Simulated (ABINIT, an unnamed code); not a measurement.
# K2NaAlH6 (Fm-3m): G0W0 on several meshes in ABINIT, part 2 of 2

Aim: the GW shift of K2NaAlH6 (Fm-3m) against the k mesh.

ABINIT 10.8.3; LDA and many-body steps on it, plane waves. Known limits of the many-body steps: not at the basis limit; coarse k mesh.

So far. Step 4 (2×2×2): The gap on the mesh goes from 2.02 eV to 4.18 eV, a correction of +2.16 eV. Step 5 (Empty states on the mesh, 4×4×4 mesh, 113 bands): On this mesh the gap is 2.023 eV.

### 7. 4×4×4

This step: G0W0 on LDA, plane waves, norm-conserving pseudopotentials.

Contents of run.abi:

```
acell 3*1.0 Angstrom
rprim 
  0.000000000000 4.014033150000 4.014033150000
  4.014033150000 0.000000000000 4.014033150000
  4.014033150000 4.014033150000 0.000000000000
ntypat 4
znucl 19 11 13 1
natom 10
typat 1 1 2 3 4 4 4 4 4 4
xred 
  0.250000000000 0.250000000000 0.250000000000
  0.750000000000 0.750000000000 0.750000000000
  0.500000000000 0.500000000000 0.500000000000
  0.000000000000 0.000000000000 0.000000000000
  0.219525020000 0.780474980000 0.219525020000
  0.219525020000 0.780474980000 0.780474980000
  0.780474980000 0.219525020000 0.780474980000
  0.780474980000 0.219525020000 0.219525020000
  0.780474980000 0.780474980000 0.219525020000
  0.219525020000 0.219525020000 0.780474980000
pp_dirpath "pseudos"
pseudos "K.upf, Na.upf, Al.upf, H.upf"
ecut 38
ngkpt 4 4 4
nshiftk 1
shiftk 0 0 0
kptopt 1
chksymbreak 0
istwfk *1
occopt 1
irdwfk 1
optdriver 4
nband 103
gwcalctyp 0
ecutsigx 38
symsigma 1
nkptgw 2
kptgw 
  0.5000000000 0.5000000000 0.0000000000
  0.0000000000 0.0000000000 0.0000000000
bdgw 
  17 21
  17 22
ecuteps 4.2
irdscr 1
ppmodel 1
indata_prefix "in"
outdata_prefix "out"
tmpdata_prefix "tmp"
```

Launch:

```bash
OMP_NUM_THREADS=1 mpirun -n 4 abinit run.abi > log
```

Numbers of over 12 decimals in the logs are rounded to 6 here.

Output:

```text
.Version 10.8.3 of ABINIT. v10.8.2 released Aug 2026.

 Symmetries : space group Fm -3 m (#225); Bravais cF (face-center cubic)
[... echo of the input left out ...]
== DATASET  1 ==================================================================
-   mpi_nproc: 4, omp_nthreads: 1 (-1 if OMP is not activated)

--- !DatasetInfo
iteration_state: {dtset: 1, }
dimensions: {natom: 10, nkpt: 8, mband: 103, nsppol: 1, nspinor: 1, nspden: 1, mpw: 9841, }
cutoff_energies: {ecut:  38.0, pawecutdg:  -1.0, }
electrons: {nelect:   3.60000000E+01, charge:   0.00000000E+00, occopt:   1.00000000E+00, tsmear:   1.00000000E-02, }

 SIGMA: Calculation of the GW corrections

 Based on a program developped by R.W. Godby, V. Olevano, G. Onida, and L. Reining.
 Incorporated in ABINIT by V. Olevano, G.-M. Rignanese, and M. Torrent.
.Using double precision arithmetic ; gwpc =  8

[... cell and pseudopotentials left out ...]
--------------------------------------------------------------------------------

 ==== K-mesh for the wavefunctions ====
 Number of points in the irreducible wedge :     8
[... list of points left out ...]
 Together with 48 symmetry operations and time-reversal symmetry
 yields    64 points in the full Brillouin Zone.

 ==== Q-mesh for screening function ====
 Number of points in the irreducible wedge :     8
[... list of points left out ...]
 Together with 48 symmetry operations and time-reversal symmetry
 yields    64 points in the full Brillouin Zone.

 vcoul_init : cutoff-mode = AUXILIARY_FUNCTION
 q-points for optical limit:   1
     1)      0.000010    0.000020    0.000030
 setmesh: FFT mesh size selected  =    60x   60x   60
          total number of points  =       216000

 Number of electrons calculated from density =   36.0000; Expected =   36.0000
[...]
number of omega for Sigma on real axis              0
 max omega for Sigma on real axis  [eV]           0.00
 zcut for avoiding poles [eV]                     0.10

 EPSILON^-1 parameters (SCR file):
 dimension of the eps^-1 matrix on file            339
 dimension of the eps^-1 matrix used               339
 number of plane-waves for wavefunctions          9841
 number of bands                                   103
 number of q-points in IBZ                           8
 number of frequencies                               2
 number of real frequencies                          1
 number of imag frequencies                          1

 matrix elements of self-energy operator (all in [eV])

 Perturbative Calculation

--- !SelfEnergy_ee
iteration_state: {dtset: 1, }
kpoint     : [   0.500,    0.500,    0.000, ]
spin       : 1
KS_gap     :    3.228
QP_gap     :    5.672
Delta_QP_KS:    2.443
data: !SigmaeeData |
     Band     E0 <VxcDFT>   SigX SigC(E0)      Z dSigC/dE  Sig(E)    E-E0       E
       17  -0.040 -10.249 -13.916   2.116   0.789  -0.268 -11.473  -1.224  -1.264
       18   1.874 -11.151 -14.440   1.838   0.796  -0.257 -12.305  -1.154   0.720
       19   5.103  -8.275  -3.639  -3.094   0.836  -0.196  -6.986   1.289   6.392
[...]
--- !SelfEnergy_ee
iteration_state: {dtset: 1, }
kpoint     : [   0.000,    0.000,    0.000, ]
spin       : 1
KS_gap     :    2.510
QP_gap     :    4.733
Delta_QP_KS:    2.223
data: !SigmaeeData |
     Band     E0 <VxcDFT>   SigX SigC(E0)      Z dSigC/dE  Sig(E)    E-E0       E
[...]
21   7.209  -8.642  -3.877  -3.331   0.826  -0.211  -7.458   1.184   8.393
       22   7.209  -8.642  -3.877  -3.331   0.826  -0.211  -7.458   1.184   8.393

== END DATASET(S) ==============================================================
================================================================================

 -outvars: echo values of variables after computation  --------
           etotal      0.0000000000E+00
            nband         103
             nkpt           8
          spgroup         225
 [... the other variables as echoed above ...]

 Calculation completed.
```

This step gave:

```yaml
g0w0_gap_on_the_points_computed: 4.270 eV
starting_gap_on_the_mesh: 2.023 eV
k_of_the_valence_top: 0.5, 0.5, 0
k_of_the_conduction_bottom: 0, 0, 0
z_at_the_valence_top: 0.796
z_at_the_conduction_bottom: 0.831
least_direct_g0w0_gap_on_the_computed_points: 4.733 eV
```

Against G0W0 in ABINIT (2×2×2 mesh, 103 bands, screening to 114.3 eV, Godby-Needs plasmon pole), the gap moves by +0.091 eV.

### 8. Side by side

| run | mesh | bands | screening cutoff (eV) | DFT gap (eV) | gap on the mesh (eV) | direct (eV) | ε∞ used |
| --- | --- | --- | --- | --- | --- | --- | --- |
| 2×2×2 | 2×2×2 | 103 | 114.3 | 2.023 | 4.179 | 4.628 | 3.77 |
| 4×4×4 | 4×4×4 | 103 | 114.3 | 2.023 | 4.270 | 4.733 | 3.22 |

### 9. Results

- 2×2×2: 4.179 eV
- 4×4×4: 4.270 eV
- known limits: not at the basis limit; coarse k mesh

4×4×4: +0.091 eV against 2×2×2. Bands and cutoff are finite, so the gap is not at the basis limit. The miss can reach some tenths of an eV and take either sign; the mesh is an error of its own. In the G0W0 runs levels were corrected at 2 k points alone, so a gap called «on the mesh» is the least over those, and an edge elsewhere would be missed. The 2×2×2 mesh is coarse for this cell, which bears on the long-range parts of exchange and screening.

[Paths, hosts, dates, memory and timing lines, banners, echoed tables and standing remarks are left out of the program output.]

[Logs are printed without paths, hosts, clocks, repeated set-up lines and the standing remarks that a program may print on its own settings, such as how far it seeks lower states.]

[Runs of the session that timed out or met a known fault of the program may be left out.]

[Hosts, paths, dates, database ids (printed as entryN), source tags and the programs' standing remarks are cut or masked in the printed files.]

[G0W0 gaps are taken among the corrected bands and points alone; a level outside them can change the order at an edge.]

[Where the unnamed code stands beside ABINIT at settings called matched, ABINIT's density can come from a denser mesh and the files from another edition; pairs whose starting gaps differed by over 0.03 eV were left out, so agreement reads better than it is.]
